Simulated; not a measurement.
## Al2O3 (R-3c):Ni_Al, thermodynamic levels from a 80-atom cell

Aim: at which Fermi levels does Ni_Al in Al2O3 (R-3c) change its charge? The model is a cell of 80 host atoms with 1 Al taken out and 1 Ni put in.

Program: an electronic-structure code. Level of theory: place-levels on PBEsol runs: charge-transition levels and formation energies with image-charge correction and potential alignment at the atomic sites; PAW set soft_1. Results are calculated unless marked as measured.

The experiments to compare with:

“Multi-petahertz electron interference in Cr:Al2O3 solid-state material” (2018, pmc:5906618) quotes from earlier work for Al2O3, alpha (corundum) (high-purity reference sample): band gap (optical band gap of host from absorption) 8.7 eV [literature value quoted for a high-purity sample; optical absorption edge, temperature …].

### 1. Set-up

The cell holds 80 atoms: 31 Al, 1 Ni and 48 O. Its edges and angles: a = 10.278 Å, b = 10.278 Å, c = 10.278 Å, α = 55.3°, β = 55.3°, γ = 55.3°. It derives from Al2O3 (space group R-3c). Nearest the centre at fractional (0.426, 0.426, 0.426): Ni2 at 0.00 Å, O49 at 1.86 Å, O20 at 1.86 Å, O26 at 1.86 Å, O47 at 1.97 Å, O25 at 1.97 Å, O18 at 1.97 Å, Al1 at 2.66 Å.

The host's dielectric constants go in as inputs: (3.29, 3.29, 3.26) for the electrons alone, (9.66, 9.66, 11.75) with the ions, from a response run on this crystal (DFPT, PBEsol) at that run's own cell.

The cell's shortest repeat is 9.5 Å.

### 2. Charge states

Levels follow from differences of total energies between charge states, each relaxed by itself.

Each atom starts 0.05 Å or so off its site in a random direction: a symmetric start keeps its symmetry, and would miss off-centre moves and Jahn–Teller distortions. Forces are taken at one point at (¼, ¼, ¼). The cell holds 2 electrons more than the neutral one, with a uniform background that keeps it neutral on the whole. The electron count is odd, so at least one spin is unpaired; this run locks the moment at 1 μB.

The sampling was tested on the host first: at the k-points planned (1x1x1 shifted 0.25 0.25 0.25) its energy lies 0.004 eV an atom from the dense-mesh value, under the bound of 0.02 eV set for this test; that bounds the host's error, not the defect's.

One state's input; the others differ in charge, spin, start and seed, and in occupations where the table says so.

Contents of qm2_M1.relax/input.yaml:

```yaml
crystal:
  lattice:
    - [4.77330533, 2.75586912, 8.67524507]
    - [-4.77330533, 2.75586912, 8.67524507]
    - [0.0, -5.51173823, 8.67524507]
  atoms:
    - { symbol: Al, position: [0.3239766, 0.3239766, 0.3239766] }
    - { symbol: Ni, position: [0.4260234, 0.4260234, 0.4260234], spin: 1.0 }
[... 8 atom lines left out ...]
    - { symbol: Al, position: [0.3239766, 0.3239766, 0.8239766] }
[... 4 atom lines left out ...]
    - { symbol: O, position: [0.47208415, 0.125, 0.77791585] }
[... 1 atom line left out ...]
    - { symbol: O, position: [0.375, 0.22208415, 0.52791585] }
[... 1 atom line left out ...]
    - { symbol: O, position: [0.27791585, 0.47208415, 0.625] }
    - { symbol: Al, position: [0.3239766, 0.8239766, 0.3239766] }
[... 3 atom lines left out ...]
    - { symbol: O, position: [0.22208415, 0.52791585, 0.375] }
    - { symbol: O, position: [0.47208415, 0.625, 0.27791585] }
[... 2 atom lines left out ...]
    - { symbol: O, position: [0.125, 0.77791585, 0.47208415] }
[... 3 atom lines left out ...]
    - { symbol: Al, position: [0.0739766, 0.5739766, 0.5739766] }
[... 4 atom lines left out ...]
    - { symbol: O, position: [0.375, 0.72208415, 0.52791585] }
[... 2 atom lines left out ...]
    - { symbol: Al, position: [0.8239766, 0.3239766, 0.3239766] }
[... 5 atom lines left out ...]
    - { symbol: O, position: [0.52791585, 0.375, 0.22208415] }
[... 1 atom line left out ...]
    - { symbol: O, position: [0.625, 0.27791585, 0.47208415] }
    - { symbol: O, position: [0.77791585, 0.47208415, 0.125] }
[... 2 atom lines left out ...]
    - { symbol: Al, position: [0.5739766, 0.0739766, 0.5739766] }
[... 3 atom lines left out ...]
    - { symbol: O, position: [0.52791585, 0.375, 0.72208415] }
[... 5 atom lines left out ...]
    - { symbol: Al, position: [0.5739766, 0.5739766, 0.0739766] }
[... 1 atom line left out ...]
    - { symbol: O, position: [0.72208415, 0.52791585, 0.375] }
[... 14 atom lines left out ...]
    - { symbol: O, position: [0.77791585, 0.97208415, 0.625] }
  host:
    repeats: [2, 2, 2]
    atoms:
      - { symbol: Al, position: [0.6479532, 0.6479532, 0.6479532] }
      - { symbol: Al, position: [0.8520468, 0.8520468, 0.8520468] }
      # ... 8 more atoms of the perfect host
total_charge: -2
basis:
  ecutwfc: 420
  xc_grid: 2
hamiltonian:
  xc: pbesol
  pseudopotentials: { kind: paw, paw: { folder: soft_1 }, xc_functional: pbe }
kpoints:
  mp_grid: { grid: [1, 1, 1], shift: [0.25, 0.25, 0.25] }
magnetization:
  spin_polarized: true
  initial_magnetization: 1
  spin_locking: { lock_magnetization: hard }
scf:
  occupations: { method: fixed }
  max_iter: 80
output:
  forces: true
  charged_corrections:
    epsilon: [3.29, 3.29, 3.26]
    static_epsilon: [9.66, 9.66, 11.75]
    defect_position: [0.426023, 0.426023, 0.426023]
relax:
  f_tol: 0.02
  max_steps: 80
  random_displacement: { amplitude: 0.05, seed: 1788 }
checkpoint:
  write: "../qm2_M1.relax.run"
  compress: false
  write_wavefunctions: true
  write_every: 100000
```

Run with:

```bash
> dft run input.yaml --threads 4 --pin off --max-ram 15073MiB --backend cpu --events-out ev --progress --plain --runs-dir out
```

The relaxed structure is kept and the sampling changed to a 2×2×2 shifted mesh.

The run of this state that the levels use, under PBEsol:

Contents of qm2_M1.point/input.yaml:

```yaml
crystal:
  checkpoint: "../qm2_M1.relax.run"
  host: checkpoint
total_charge: -2
basis:
  ecutwfc: 420
  xc_grid: 2
hamiltonian:
  xc: pbesol
  pseudopotentials: { kind: paw, paw: { folder: soft_1 }, xc_functional: pbe }
kpoints:
  mp_grid: { grid: [2, 2, 2], shift: [0.5, 0.5, 0.5] }
magnetization:
  spin_polarized: true
  initial_magnetization: 1
  spin_locking: { lock_magnetization: hard }
scf:
  occupations: { method: fermi_dirac, width: 0.01 }
  max_iter: 80
output:
  forces: true
  eigenvalues: true
  charged_corrections:
    epsilon: [3.29, 3.29, 3.26]
    static_epsilon: [9.66, 9.66, 11.75]
    defect_position: [0.426023, 0.426023, 0.426023]
  eigenstates: { localisation: true }
  populations: true
  efg: {}
checkpoint:
  read: "../qm2_M1.relax.run"
  write: "../qm2_M1.point.run"
  compress: false
  write_wavefunctions: false
  write_every: 100000
```

Relaxations under PBEsol at one point at (¼, ¼, ¼); times on 4 threads of Arm Neoverse V1, shared host:

```csv
charge,moment (μB),occupations,outcome,steps,largest displacement against the far atoms (Å),time
−2,1,fixed,converged,11,0.33,7.5 min
−1,0,fixed,converged,6,0.12,2 min
−1,2,fixed,converged,5,0.12,1.9 min
0,1,fixed,converged,9,0.08,3.5 min
0,3,fixed,converged,5,0.07,2.1 min
+1,0,fixed,converged,5,0.11,63 s
+1,4,fixed,converged,11,0.06,5.1 min
+1,2,fixed,converged,12,0.07,5.8 min
```

Single points under PBEsol at a 2×2×2 shifted mesh; times on 4 threads of Arm Neoverse V1, shared host:

```csv
charge,moment (μB),occupations,outcome,time
−2,1,fermi-dirac,converged,3.1 min
−1,0,fermi-dirac,converged,1.8 min
−1,2,fermi-dirac,converged,2.8 min
0,1,fermi-dirac,converged,2.7 min
0,3,fermi-dirac,converged,2.8 min
+1,0,fermi-dirac,converged,71 s
+1,4,fermi-dirac,converged,4.1 min
+1,2,fermi-dirac,converged,3 min
```

Distances (Å) from Ni2 to the nearest atoms after relaxation with PBEsol:

```csv
charge,moment (μB),1.,2.,3.,4.,5.,6.
−2,1,O 1.94,O 1.95,O 1.96,O 2.24,O 2.40,O 2.40
−1,0,O 1.97,O 1.97,O 1.97,O 2.08,O 2.08,O 2.08
−1,2,O 1.97,O 1.97,O 1.97,O 2.07,O 2.07,O 2.07
0,1,O 1.87,O 1.90,O 1.95,O 1.96,O 2.00,O 2.01
0,3,O 1.90,O 1.90,O 1.90,O 2.06,O 2.06,O 2.06
+1,0,O 1.89,O 1.89,O 1.89,O 1.90,O 1.90,O 1.90
+1,4,O 1.85,O 1.86,O 1.88,O 2.06,O 2.07,O 2.07
+1,2,O 1.87,O 1.88,O 1.91,O 1.91,O 1.99,O 2.01
```

### 3. Levels against the band edges, PBEsol

A charged cell interacts with its images and the background, and its potential has another zero than the host's. place-levels removes the first by a point-charge model, screened by the static dielectric constant since the ions have relaxed around the charge, and the second by comparing potentials at atoms far from the defect.

The host is a run of the defect-free crystal in the same cutoffs, grids and k-points, so that basis and sampling errors cancel in part in the differences. The host is run in a cell of 10 atoms on a matching mesh. Its band edges are searched through the zone by a band path, so the gap is smaller than, or equal to, that on the mesh. Chemical potentials are energies per atom of Al (fcc) and Ni (fcc), run with the same functional and cutoff.

Contents of levels.point.yaml:

```yaml
host:
  run: host.point.run
states: [qm2_M1.point.run, qm1.point.run, qm1_M2.point.run, q0_M1.point.run, q0_M3.point.run, qp1.point.run, qp1_M4.point.run, qp1_M2.point.run]
geometry_from:
  qm2_M1.point.run: qm2_M1.relax.run
  qm1.point.run: qm1.relax.run
  qm1_M2.point.run: qm1_M2.relax.run
  q0_M1.point.run: q0_M1.relax.run
  q0_M3.point.run: q0_M3.relax.run
  qp1.point.run: qp1.relax.run
  qp1_M4.point.run: qp1_M4.relax.run
  qp1_M2.point.run: qp1_M2.relax.run
  host.point.run: host.relax.run
chemical_potentials:
  Al:
    energy: -524.554572
    dataset: <sha256 of the dataset>
  Ni:
    energy: -5804.977605
    dataset: "<sha256 of the dataset>"
epsilon: [3.29, 3.29, 3.26]
static_epsilon: [9.66, 9.66, 11.75]
vertical:
  - { from: qm2_M1.point.run, to: qm2_M1.point_neutral.run }
  - { from: qm1.point.run, to: qm1.point_neutral.run }
  - { from: qm1_M2.point.run, to: qm1_M2.point_neutral.run }
  - { from: qp1.point.run, to: qp1.point_neutral.run }
  - { from: qp1_M4.point.run, to: qp1_M4.point_neutral.run }
  - { from: qp1_M2.point.run, to: qp1_M2.point_neutral.run }
```

Run with:

```bash
> dft place-levels levels.point.yaml -- --threads 4 --pin off --max-ram 15073MiB
```

Numbers of over 12 decimals in the logs are rounded to 6 here.

Output:

```text
[... repeated set-up lines and file paths are left out, and long positions are rounded to six places ...]
(+1/0) 1.360 eV above the valence edge, 4.678 eV under the conduction edge
(0/-1) 2.148 eV above the valence edge, 3.890 eV under the conduction edge
(-1/-2) 5.565 eV above the valence edge, 0.473 eV under the conduction edge
formation energy of charge +1: +4.959 eV with the Fermi level at the valence edge
formation energy of charge 0: +6.319 eV with the Fermi level at the valence edge
formation energy of charge -1: +8.467 eV with the Fermi level at the valence edge
formation energy of charge -2: +14.033 eV with the Fermi level at the valence edge
vertical -2 to 0: no energy, since no alignment is typed
  the change from vertical[0].from (qm2_M1.point.run) to vertical[0].to (qm2_M1.point_neutral.run): by its potential at epsilon [3.29, 3.29, 3.26] it stands at 0.438 0.437 0.443, with an rms radius of about 2.2 Å (1.3 1.3 1.3 Å across the planes of the cell's [...]
vertical -1 to 0: no energy, since no alignment is typed
  the change from vertical[1].from (qm1.point.run) to vertical[1].to (qm1.point_neutral.run): by its potential at epsilon [3.29, 3.29, 3.26] it stands at 0.428 0.428 0.426, with an rms radius of about 2.2 Å (1.2 1.2 1.2 Å across the planes of the cell's [...]
vertical -1 to 0: no energy, since no alignment is typed
  the change from vertical[2].from (qm1_M2.point.run) to vertical[2].to (qm1_M2.point_neutral.run): by its potential at epsilon [3.29, 3.29, 3.26] it stands at 0.426 0.427 0.427, with an rms radius of about 2.3 Å (1.3 1.3 1.3 Å across the planes of the cell's [...]
vertical +1 to 0: no energy, since no alignment is typed
  the change from vertical[3].from (qp1.point.run) to vertical[3].to (qp1.point_neutral.run): by its potential at epsilon [3.29, 3.29, 3.26] it stands at 0.421 0.421 0.421, with an rms radius of about 2.3 Å (1.3 1.3 1.3 Å across the planes of the cell's [...]
vertical +1 to 0: no energy, since no alignment is typed
  the change from vertical[4].from (qp1_M4.point.run) to vertical[4].to (qp1_M4.point_neutral.run): by its potential at epsilon [3.29, 3.29, 3.26] it stands at 0.428 0.453 0.454, with an rms radius of about 2.6 Å (1.5 1.5 1.4 Å across the planes of the cell's [...]
vertical +1 to 0: no energy, since no alignment is typed
  the change from vertical[5].from (qp1_M2.point.run) to vertical[5].to (qp1_M2.point_neutral.run): by its potential at epsilon [3.29, 3.29, 3.26] it stands at 0.461 0.477 0.387, with an rms radius of about 2.5 Å (1.5 1.5 1.3 Å across the planes of the cell's [...]
  edges by pbesol, gap 6.038 eV; the host is sampled to repeats of 19.09 Å
  the defect's cells are sampled to repeats of 19.09 Å, like sampling
  charge +1: -49114.1328 eV with its correction of +0.321 eV, at epsilon [9.66, 9.66, 11.75], aligned at sites: +0.0922 eV, mean over 29 atomic sites at or beyond 4.77 Å from the defect at [0.4260, 0.4260, 0.4260], with +0.000000 for the charge's moments and [...]
  charge 0: +0.000 eV for its dipole among its images, +0.004 omitted
  charge -1: -49095.6138 eV with its correction of +0.126 eV, at epsilon [9.66, 9.66, 11.75], aligned at sites: +0.1028 eV, mean over 29 atomic sites at or beyond 4.77 Å from the defect at [0.4260, 0.4260, 0.4260], with +0.000000 for the charge's moments and [...]
  charge -2: -49082.5432 eV with its correction of +0.746 eV, at epsilon [9.66, 9.66, 11.75], aligned at sites: +0.0848 eV, mean over 29 atomic sites at or beyond 4.77 Å from the defect at [0.4260, 0.4260, 0.4260], with +0.000000 for the charge's moments and [...]
  states[0] (qm2_M1.point.run): levels filled in part (TS 0.002 eV): its energy is of no whole electron's
  charge +1: states[7] (qp1_M2.point.run) stands 1.224 eV higher, with a moment of 2.00 μB against 0.00
  charge +1: states[6] (qp1_M4.point.run) stands 2.030 eV higher, with a moment of 4.00 μB against 0.00
  states[6] (qp1_M4.point.run): levels filled in part (TS 0.007 eV): its energy is of no whole electron's
  charge 0: states[4] (q0_M3.point.run) stands 0.718 eV higher, with a moment of 3.00 μB against 1.00
  charge -1: states[1] (qm1.point.run) stands 1.039 eV higher, with a moment of 0.00 μB against 2.00
  states[1] (qm1.point.run): levels filled in part (TS 0.026 eV): its energy is of no whole electron's
  of states[0] (qm2_M1.point.run): it parts from the run that its charge is read beside by 2 carriers, of which the mean alone is read, by its potential at epsilon [3.29, 3.29, 3.26], taken for that of held ions (one typed too small widens it): that is [...]
  of states[7] (qp1_M2.point.run): it parts from the run at its places by a charge that spreads by about 1.5 Å along one vector (1.4 Å or more is wide), by its potential at epsilon [3.29, 3.29, 3.26], taken for that of held ions (one typed too small widens [...]
  of states[6] (qp1_M4.point.run): it parts from the run at its places by a charge that spreads by about 1.5 Å along one vector (1.4 Å or more is wide), by its potential at epsilon [3.29, 3.29, 3.26], taken for that of held ions (one typed too small widens [...]
  of states[4] (q0_M3.point.run): its moments are held at its close (magnetization.spin_locking), by a field of 0.152 eV a Bohr magneton, and its energy and levels are of the state that this holds: a run that lets them go can end lower; [...]
  vertical[0].from (qm2_M1.point.run): levels filled in part (TS 0.002 eV): its energy is of no whole electron's
  of vertical[0].from (qm2_M1.point.run): its displacements don't fall off away from the defect: farther atoms stand 0.014 Å off the host's places. [...]
  vertical[0].to (qm2_M1.point_neutral.run): levels filled in part (TS 0.003 eV): its energy is of no whole electron's
  of vertical[0].to (qm2_M1.point_neutral.run): its displacements don't fall off away from the defect: farther atoms stand 0.014 Å off the host's places. [...]
  vertical[1].from (qm1.point.run): levels filled in part (TS 0.026 eV): its energy is of no whole electron's
  vertical[1].to (qm1.point_neutral.run): levels filled in part (TS 0.010 eV): its energy is of no whole electron's
  vertical[2].to (qm1_M2.point_neutral.run): levels filled in part (TS 0.010 eV): its energy is of no whole electron's
  vertical[3].to (qp1.point_neutral.run): levels filled in part (TS 0.012 eV): its energy is of no whole electron's
  vertical[4].from (qp1_M4.point.run): levels filled in part (TS 0.007 eV): its energy is of no whole electron's
  of vertical[4].from (qp1_M4.point.run): its moments are held at its close (magnetization.spin_locking), by a field of 0.255 eV a Bohr magneton, and its energy and levels are of the state that this holds: a run that lets them go can end lower; [...]
  vertical[4].to (qp1_M4.point_neutral.run): levels filled in part (TS 0.011 eV): its energy is of no whole electron's
  of vertical[5].from (qp1_M2.point.run): its moments are held at its close (magnetization.spin_locking), by a field of 0.391 eV a Bohr magneton, and its energy and levels are of the state that this holds: a run that lets them go can end lower; [...]
  vertical[5].to (qp1_M2.point_neutral.run): levels filled in part (TS 0.004 eV): its energy is of no whole electron's
```

It took 1.1 s on 4 threads of Arm Neoverse V1, shared host.

(Part 1 of 2 ends here.)

[Logs are printed without paths, hosts, clocks, repeated set-up lines and the standing remarks that a program may print on its own settings, such as how far it seeks lower states.]

[Hosts, paths, dates, database ids (printed as entryN), source tags and the programs' standing remarks are cut or masked in the printed files.]

[Where a table of states has a column of steps, it counts the stored structures, which are thinned; the runs took as many ionic steps or more.]

[A defect's name tells the site on which it was built; relaxed atoms can leave that site.]

[For some hosts the program warned that the k-mesh of the response run may be too coarse for force constants and the static dielectric constant; such warnings are not shown here.]
